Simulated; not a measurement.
## Bands by layer and vacuum level of monolayer WSeS

Aim: the bands that angle-resolved photoemission would see on monolayer WSeS, and the vacuum level. Spin–orbit coupling is left out of the bands unless a step names it.

Main program and level: unnamed code; DFT, LDA, plane-wave PAW, default files, scalar-relativistic.

Report form: the programs' logs are mostly left out.

## Step 1: Starting point

Symmetry: P-3m1, No. 164, trigonal system. The conventional cell has a = 3.248 Å, b = 3.248 Å, c = 13.459 Å, α = 90.00°, β = 90.00°, γ = 120.00°. Nearest to W lie 3 S at 2.42 Å and 3 Se at 2.53 Å. Nearest to Se lie 3 W at 2.53 Å. Nearest to S lie 3 W at 2.42 Å. Farther neighbours and most contacts between anions are not listed.

## Step 2: The crystal that the slab is cut from

The crystal itself, as given and without relaxation, is the reference for what the surface changes.

input.yaml reads:

```yaml
crystal:
  lattice:
    - [3.2481130316, 0.0, 0.0]
    - [-1.6240565158, 2.8129483997, 0.0]
    - [0.0, 0.0, 13.4587627587]
  atoms:
    - { symbol: W, position: [0.6666666667, 0.3333333333, 0.74315336] }
    - { symbol: W, position: [0.3333333333, 0.6666666667, 0.25684664] }
    - { symbol: Se, position: [0.6666666667, 0.3333333333, 0.13072411] }
    - { symbol: Se, position: [0.3333333333, 0.6666666667, 0.86927589] }
    - { symbol: S, position: [0.3333333333, 0.6666666667, 0.62976207] }
    - { symbol: S, position: [0.6666666667, 0.3333333333, 0.37023793] }
kpoints:
  mp_grid: { grid: [12, 12, 2] }
scf:
  occupations: { method: fermi_dirac, width: 0.02 }
  n_extra_bands: 12
hamiltonian:
  xc: lda
  pseudopotentials: { kind: paw }
output:
  forces: true
  stress: true
  efg: { contact_densities: true }
  dos:
    projected: true
    de: 0.05
    e_range: [-30, 12]
    nscf_kmesh: { grid: [18, 18, 4] }
```

Launch:

```console
$ dft run input.yaml --threads 2 --pin off --max-ram 4096MiB --backend cpu --events-out ev --progress --plain --runs-dir out
```

Run time: 25 s. Hardware: 2 threads of Arm Neoverse V2, shared host; peak memory 0.63 GiB.

This step gave:

| Quantity | Value |
| --- | --- |
| free energy | -32769.6766 eV |
| Fermi energy | 11.27 eV |
| symmetry operations | 12 |
| pressure | -5.342 GPa |
| gap on the k-mesh | 1.044 eV |
| zero of energy | valence-band maximum |
| share of occupied states in no projected shell | 0.0117 of the occupied states in the window |

The DOS has structure finer than the step of the table below, so its rows give means over 1 eV, whole bins alone (the curve runs from -16.8 to 5.93 eV). Peaks (eV: height): total -4.6: 9.33, -3.7: 10.1, 2.0: 10.0, 2.3: 9.89; W 5d -3.7: 3.48, -1.2: 4.95, 2.0: 6.74, 2.3: 6.30; S 3p -4.8: 2.42, -4.6: 3.15, -3.7: 3.81, -2.5: 2.93; Se 4p -6.0: 1.88, -4.6: 2.49, -3.8: 2.63, -2.5: 3.62; S 3s -12.8: 5.64.

* holds the states left over by the projection beside any projected weight of its own. The DOS by E, zero at the valence-band maximum; means over each step; 7 of 8 lines; values in states/eV/cell:

| E (eV) | total | W 5d | S 3p | Se 4p | S 3s | Se 4s | W 6s |
| --- | --- | --- | --- | --- | --- | --- | --- |
| -16 | 0 | 0 | 0 | 0 | 0 | 0 | 0 |
| -15 | 0.730 | 0.00677 | 0.00976 | 0.0184 | 0.116 | 0.359 | 0.217 |
| -14 | 1.80 | 0.0692 | 0.0255 | 0.0598 | 0.422 | 0.970 | 0.234 |
| -13 | 5.47 | 0.674 | 0.0755 | 0.0578 | 2.57 | 1.93 | 0.121 |
| -12 | 0 | 0 | 0 | 0 | 0 | 0 | 0 |
| -11 | 0 | 0 | 0 | 0 | 0 | 0 | 0 |
| -10 | 0 | 0 | 0 | 0 | 0 | 0 | 0 |
| -9 | 0 | 0 | 0 | 0 | 0 | 0 | 0 |
| -8 | 0 | 0 | 0 | 0 | 0 | 0 | 0 |
| -7 | 0.712 | 0.134 | 0.199 | 0.257 | 0.0206 | 0.0135 | 0.0776 |
| -6 | 4.38 | 1.23 | 1.33 | 1.34 | 0.0750 | 0.0705 | 0.262 |
| -5 | 4.50 | 1.15 | 1.46 | 1.36 | 0.141 | 0.139 | 0.175 |
| -4 | 4.96 | 1.54 | 1.79 | 1.37 | 0.0782 | 0.0539 | 0.0496 |
| -3 | 3.89 | 1.30 | 1.30 | 1.11 | 0.0408 | 0.0318 | 0.0198 |
| -2 | 5.48 | 1.44 | 1.51 | 2.28 | 0.0515 | 0.0591 | 0.0228 |
| -1 | 3.90 | 2.35 | 0.805 | 0.556 | 0.0293 | 0.0196 | 0.0422 |
| 0 | 0.191 | 0.117 | 0.0566 | 0.00698 | 0.00369 | 0.00270 | 8.1e-4 |
| 1 | 0.946 | 0.575 | 0.0853 | 0.194 | 0.00191 | 0.0208 | 0.0199 |
| 2 | 6.95 | 4.40 | 0.915 | 1.13 | 0.0563 | 0.0474 | 0.124 |
| 3 | 4.56 | 2.44 | 0.899 | 0.732 | 0.0856 | 0.0530 | 0.0448 |
| 4 | 3.40 | 1.51 | 0.704 | 0.708 | 0.0767 | 0.0515 | 0.100 |
| 5 | 1.52 | 0.216 | 0.149 | 0.144 | 0.0423 | 0.0363 | 0.508 |

Maxima picked by a test of local sharpness, so broad peaks and shoulders can be missing; peaks within 0.45 eV of a curve's cut are left out. Valence peaks, by row:

| photon energy (eV) | binding energy (eV) | height (% of the maximum within 13 eV) | main shell | its share (%) |
| --- | --- | --- | --- | --- |
| 40.8 | 12.99 | 18.1 | W 5d | 61.78 |
| 40.8 | 5.745 | 42.68 | W 5d | 84.5 |
| 40.8 | 4.595 | 52.74 | W 5d | 83.54 |
| 40.8 | 3.645 | 67.48 | W 5d | 86.1 |
| 40.8 | 2.295 | 65.29 | W 5d | 82.18 |
| 40.8 | 1.145 | 100 | W 5d | 94.63 |
| 100 | 13.04 | 58.64 | S 3s | 58.48 |
| 100 | 5.745 | 63.89 | S 3p | 54.51 |
| 100 | 4.645 | 84.24 | S 3p | 55.05 |
| 100 | 3.695 | 99.99 | S 3p | 58.17 |
| 100 | 2.395 | 100 | S 3p | 54.12 |
| 100 | 1.145 | 88.21 | W 5d | 55.49 |
| 1487 | 13.09 | 59.54 | Se 4s | 40.96 |
| 1487 | 5.795 | 56.21 | W 5d | 55.33 |
| 1487 | 4.595 | 71.01 | W 5d | 53.55 |
| 1487 | 3.695 | 82.49 | W 5d | 60.57 |
| 1487 | 2.345 | 91.53 | W 5d | 50.24 |
| 1487 | 1.145 | 100 | W 5d | 81.67 |
| 5950 | 13.14 | 85.38 | Se 4s | 55.77 |
| 5950 | 5.795 | 54.58 | W 5d | 59.79 |
| 5950 | 4.645 | 69.21 | W 5d | 57.22 |
| 5950 | 3.695 | 76.78 | W 5d | 68.27 |
| 5950 | 2.345 | 84.78 | W 5d | 56.91 |
| 5950 | 1.145 | 100 | W 5d | 85.68 |

The spectra weight each projected shell by its atomic cross section (Dirac–Hartree–Slater) and angular factor, for linear light with the analyser at 54.7° from the polarisation. Broadening, on top of any smearing of the DOS itself: a Gaussian of 0.2 eV and a Lorentzian of 0.1 eV plus 0.08 times the binding energy (full widths), Fermi edge at 20 K. Curves are cut 10 eV under the photon energy, above any shell that the free atom's threshold puts out of reach, or at the lower edge of the window: 16.8 eV at 40.8 eV, 16.8 eV at 100 eV, 16.8 eV at 1486.7 eV and 16.8 eV at 5950 eV. Dipole terms alone, which is rough above 3 keV; no background, satellites or final-state effects.

How the area divides among the shells (%):

| shell | 40.8 eV | 100 eV | 1486.7 eV | 5950 eV |
| --- | --- | --- | --- | --- |
| W 6s | 0.1 | 0.4 | 1.0 | 2.5 |
| W 5d | 83.6 | 27.3 | 48.1 | 46.2 |
| Se 4s | 1.3 | 8.6 | 12.9 | 22.6 |
| Se 4p | 5.8 | 8.3 | 19.2 | 14.9 |
| S 3s | 3.5 | 15.0 | 11.4 | 11.3 |
| S 3p | 5.6 | 40.3 | 7.2 | 2.1 |

Cross sections used, in Mb an electron:

| shell | 40.8 eV | 100 eV | 1486.7 eV | 5950 eV |
| --- | --- | --- | --- | --- |
| W 6s | 0.013 | 0.0091 | 2.4e-4 | 2.2e-5 |
| W 5d | 1.7 | 0.074 | 0.0015 | 4.8e-5 |
| Se 4s | 0.075 | 0.065 | 0.0011 | 6.6e-5 |
| Se 4p | 0.14 | 0.027 | 6.9e-4 | 1.9e-5 |
| S 3s | 0.21 | 0.12 | 9.8e-4 | 3.4e-5 |
| S 3p | 0.14 | 0.13 | 2.5e-4 | 2.5e-6 |

At this lattice the functional leaves a pressure of -5.3 GPa, which narrows the bands against the functional's own equilibrium.

## Step 3: Relaxation

System of this step: WSeS. The cell holds 3 atoms: 1 S, 1 W and 1 Se. Cell: a = 3.248 Å, b = 3.248 Å, c = 18.224 Å, α = 90.0°, β = 90.0°, γ = 120.0°. It derives from WSeS. How the cell was made: sheets cut from a layered crystal; 1 sheet. Regions: L1, 1 atom (1 S); L2, 1 atom (1 W); L3, 1 atom (1 Se). Vacuum lies along c.

Levels and vacuum steps follow bond lengths, so the atoms are relaxed first. A dipole correction cancels the field between unlike faces. A dispersion term is on. Its parameters are those fitted for PBE, a rough choice beside LDA, which binds strongly by itself.

input.yaml reads:

```yaml
crystal:
  lattice:
    - [3.248113032, 0.0, 0.0]
    - [-1.624056516, 2.8129484, 0.0]
    - [0.0, 0.0, 18.2235596808]
  atoms:
    - { symbol: S, position: [0.666666667, 0.333333333, 0.588444841] }
    - { symbol: W, position: [0.333333333, 0.666666667, 0.504701242] }
    - { symbol: Se, position: [0.666666667, 0.333333333, 0.411555159] }
kpoints:
  mp_grid: { grid: [6, 6, 1] }
scf:
  occupations: { method: fermi_dirac, width: 0.02 }
  n_extra_bands: 8
hamiltonian:
  xc: lda
  pseudopotentials: { kind: paw }
  dispersion: d3bj
output:
  forces: true
  write_potential: true
  volumetric_format: []
efield:
  axis: 3
  dipole_correction: true
relax:
  f_tol: 0.03
  max_steps: 45
  cell: { fix: [c, alpha, beta] }
```

It took 7.4 s on 2 threads; peak memory 0.37 GiB.

Step by step:

| step | energy less that of the first step (eV) | largest force component (eV/Å) | pressure (GPa) | volume (Å³) |
| --- | --- | --- | --- | --- |
| 1 | 0.0000 | 0.5269 | -2.66 | 166.50 |
| 2 | -0.0421 | 0.5017 | 1.76 | 150.34 |
| 3 | -0.0939 | 0.0671 | -0.22 | 157.89 |
| 4 | -0.0946 | 0.0299 | -0.04 | 157.21 |
| 5* | -0.0939 | 0.0299 | -0.04 | 157.21 |

Relaxation steps marked * repeat the geometry before them on a plane-wave basis chosen anew for their cell, so energy and pressure can jump there.

Forces are held to the 6 operations that the run works with; a distortion that breaks them can't arise in this run.

| cell as run | before | after | change |
| --- | --- | --- | --- |
| a (Å) | 3.248 | 3.156 | -2.8 % |
| b (Å) | 3.248 | 3.156 | -2.8 % |

Final coordinates:

```xyz
3
Lattice="3.1561 0.0000 0.0000 -1.5781 2.7333 0.0000 0.0000 0.0000 18.2236" Properties=species:S:1:pos:R:3
S     1.5781    0.9111   10.7310
W     0.0000    1.8222    9.1969
Se    1.5781    0.9111    7.4931
```

A gap read on the k-mesh alone can miss the band edges.

This step gave:

```
free energy                                                         : -16385.8044 eV
Fermi energy                                                        : 1.481 eV
symmetry operations                                                 : 6
pressure                                                            : -0.04179 GPa
gap on the k-mesh                                                   : 1.798 eV
ionisation potential, upper face                                    : 5.997 eV
upper vacuum level less the lowest empty level (Kohn–Sham affinity) : 4.200 eV
ionisation potential, lower face                                    : 5.288 eV
```

The relaxation ends with a largest force component of 0.030 eV/Å.

## Step 4: Layer-resolved bands, DOS and potential

The main run: bands along the zone's path, the projected DOS and the planar potential.

input.yaml reads:

```yaml
crystal:
  lattice:
    - [3.1561284525, 0.0, 0.0]
    - [-1.5780642263, 2.7332874175, 0.0]
    - [0.0, 0.0, 18.2235596808]
  atoms:
    - { symbol: S, position: [0.6666666667, 0.3333333333, 0.5888551325] }
    - { symbol: W, position: [0.3333333333, 0.6666666667, 0.504670154] }
    - { symbol: Se, position: [0.6666666667, 0.3333333333, 0.4111759555] }
kpoints:
  mp_grid: { grid: [12, 12, 1] }
scf:
  occupations: { method: fermi_dirac, width: 0.02 }
  n_extra_bands: 8
hamiltonian:
  xc: lda
  pseudopotentials: { kind: paw }
output:
  forces: true
  write_potential: true
  volumetric_format: []
  efg: { contact_densities: true }
  dos:
    projected: true
    de: 0.05
    e_range: [-30, 12]
    method: { smearing: { sigma: 0.12, scheme: gaussian } }
  eigenstates:
    kpoints:
      - [0.33333333, 0.33333333, 0.0]
      - [0.31666667, 0.31666667, 0.0]
      - [0.3, 0.3, 0.0]
      - [0.28333333, 0.28333333, 0.0]
      - [0.26666667, 0.26666667, 0.0]
      - [0.25, 0.25, 0.0]
      # [... 40 more points ...]
      - [0.36666667, 0.26666667, 0.0]
      - [0.35, 0.3, 0.0]
    e_range: [-8.0, 6.0]
    unfold:
      supercell_matrix: [[1, 0, 0], [0, 1, 0], [0, 0, 1]]
      layers:
        axis: 3
        edges: [0.192059, 0.434842, 0.458128, 0.541872, 0.565158, 0.807941]
efield:
  axis: 3
  dipole_correction: true
```

The job ended after 15 s (2 threads; peak memory 0.48 GiB; 28 s of CPU time).

Numbers from this step:

| Quantity | Value |
| --- | --- |
| free energy | -16384.7882 eV |
| Fermi energy | 1.479 eV |
| share of occupied states in no projected shell | 0.0122 of the occupied states in the window |
| ionisation potential, upper face | 6.002 eV |
| upper vacuum level less the lowest empty level (Kohn–Sham affinity) | 4.204 eV |
| ionisation potential, lower face | 5.289 eV |

A(k,E), total over k along the path and E. Zero: valence-band maximum.

Values in eV⁻¹, 12 rows by 16 columns, each cell a mean:
```
0.3 0.1 0.8 0.8 0.7 0.6 1.0 1.0 0.4 1.0 1.0 1.1 1.5 1.7 0.7 0.3
1.3 1.8 1.5 0.5 0.6 2.2 3.4 2.8 1.4 1.0 0.9 1.0 1.7 1.4 2.1 1.3
1.0 1.0 0.8 1.5 2.4 1.8 0.3 0.9 2.1 1.6 1.7 1.8 0.9 1.0 1.0 1.0
0.5 0.1 0.7 1.0 0.5 0.1 0.0 0.0 0.1 0.5 0.1 0.0 0.0 0.0 0.1 0.5
0.1 0.0 0.0 0.0 0.0 0.1 0.1 0.1 0.0 0.0 0.0 0.0 0.0 0.0 0.1 0.2
0.8 1.1 1.0 1.0 1.0 1.1 1.1 1.1 0.9 0.6 0.1 0.6 1.3 1.0 1.0 0.8
0.0 0.3 1.1 1.3 1.7 2.1 2.2 2.0 2.0 2.1 2.0 1.4 0.9 0.6 0.1 0.0
1.0 0.7 0.8 0.9 1.2 1.9 2.7 2.2 1.5 1.0 1.3 1.0 1.0 1.3 1.3 1.0
1.8 2.0 1.3 1.3 1.4 0.9 0.2 0.7 1.4 0.7 0.5 0.9 1.1 1.0 1.7 1.8
1.2 1.1 1.5 1.4 0.6 0.0 0.0 0.0 0.2 1.3 1.8 1.1 1.0 1.0 1.0 1.2
1.7 1.7 1.3 1.0 0.6 0.0 0.0 0.0 0.2 0.8 0.8 1.0 0.9 1.0 1.1 1.8
0.3 0.2 0.1 0.0 0.4 1.0 0.9 0.9 0.8 0.1 0.3 1.0 1.0 0.9 0.9 0.3
```
Columns: k along the path (Å⁻¹) from 0 to 3.14; rows upwards: E (eV) from -6.81 to 4.99.

A(k,E), top over k along the path and E. Zero: valence-band maximum.

Ten even steps from '_' (0.00 eV⁻¹) to '@' (1.68 eV⁻¹), each cell a mean:
```
________..::::______________________..::::::----::__..______
______________::::______________..::::____........--..______
__....____________::::..::....::..____::....________::..____
::::::::::--::::::++%%@@%%@@%%++==--::______......____::::::
____________..::----..______..::..::........________________
______............______________......______________________
____________________________________________________________
____________________________________________________________
____________________________________________________________
__________________..----::----::______________________..____
______....::::----..__________..::::______..::--::..________
__________..........::------::::..__--====--::..::__________
______----::..::....____________..::::..__________..________
----::____::..__..::::..::::::::==::....::::::::::----------
________::____..::::--======--::__..::--::__________..______
====++--::::--::......______..::....______::::--------**====
::::--==::....__::______________::..::__________________::::
::::____::==::::__________________::--++----------::::::::::
______..::______________________________..::________________
--------::::::::..________________......____::::--------==--
::......________..::..______....::______::..________..::::::
______________________::..::..____________..::::::::..______
```
Columns: k along the path (Å⁻¹) from 0 to 3.14; rows upwards: E (eV) from -6.81 to 4.99.

A(k,E), middle over k along the path and E. Zero: valence-band maximum.

Ten even steps from '_' (0.01 eV⁻¹) to '@' (2.06 eV⁻¹), each cell a mean:
```
________::--::______________________..::------==--..--..____
--..__________::::______________..--::____..------**::__::--
..==++--..________::::..--::::::..__..::::........--%%**::..
------**%%%%==----++##%%**####==++==--____--%%@@%%++..------
____::..__..========::______..::..--==++%%##::..::--++--____
****----==::::::::______________::----::______________::****
__________....______________________________________________
____________________________________________________________
____________________________________________________________
++++--____________..--::::::::..____________________::++++++
____--++====------..__________..::::..____....------::______
____________......::==##%%##++--....++**++==--::..__________
______........------::________--====::..__________..________
::....____::..__..----::::::------::____..........::::....::
________::____..::--++@@@@@@++--..__..::::__________________
__..::::....::::::::::______::==::..______..::::::::..::..__
::------......__--..____________--..::__________________::::
::::__..::==--::__________________::--==::----------::--::::
________..__..__________________________....________________
....::::::::::--::________________::--::____............::..
........________..--::______..----____..::..__________......
____________________..------..____________..........________
```
Columns: k along the path (Å⁻¹) from 0 to 3.14; rows upwards: E (eV) from -6.81 to 4.99.

A(k,E), bottom over k along the path and E. Zero: valence-band maximum.

Values in eV⁻¹, 12 rows by 16 columns, each cell a mean:
```
0.04 0.02 0.18 0.19 0.16 0.36 0.58 0.58 0.15 0.26 0.25 0.28 0.37 0.42 0.18 0.05
0.23 0.25 0.18 0.07 0.14 0.62 1.08 0.83 0.37 0.14 0.13 0.18 0.33 0.22 0.36 0.24
0.14 0.17 0.14 0.24 0.54 0.49 0.06 0.24 0.56 0.41 0.36 0.27 0.07 0.09 0.08 0.13
0.02 0.01 0.17 0.29 0.17 0.01 0.01 0.01 0.04 0.17 0.03 0.01 0.01 0.01 0.01 0.02
0.02 0.01 0.01 0.01 0.01 0.01 0.01 0.01 0.01 0.01 0.01 0.01 0.01 0.01 0.01 0.02
0.12 0.15 0.15 0.11 0.07 0.10 0.12 0.11 0.08 0.05 0.03 0.20 0.38 0.20 0.14 0.11
0.01 0.09 0.38 0.46 0.60 0.59 0.44 0.47 0.67 0.65 0.40 0.25 0.17 0.17 0.02 0.01
0.28 0.22 0.25 0.22 0.18 0.30 0.41 0.34 0.15 0.11 0.36 0.35 0.34 0.43 0.40 0.28
0.55 0.58 0.30 0.29 0.30 0.10 0.02 0.06 0.24 0.21 0.06 0.12 0.15 0.17 0.47 0.55
0.34 0.29 0.42 0.33 0.07 0.01 0.00 0.00 0.02 0.24 0.51 0.19 0.14 0.17 0.23 0.33
0.48 0.44 0.30 0.18 0.13 0.01 0.01 0.01 0.05 0.16 0.18 0.38 0.32 0.31 0.23 0.52
0.08 0.06 0.02 0.01 0.08 0.20 0.17 0.19 0.16 0.01 0.06 0.27 0.33 0.31 0.33 0.09
```
Columns: k along the path (Å⁻¹) from 0 to 3.14; rows upwards: E (eV) from -6.81 to 4.99.

(Part 1 of 2 ends here.)

[Logs are printed without paths, hosts, clocks, repeated set-up lines and the standing remarks that a program may print on its own settings, such as how far it seeks lower states.]

[Hosts, paths, dates, database ids (printed as entryN), source tags and the programs' standing remarks are cut or masked in the printed files.]

[Maps of the electrostatic potential energy from the program leave out the sawtooth potential of an applied field or a dipole correction, so their vacuum need not be flat; work functions include it.]
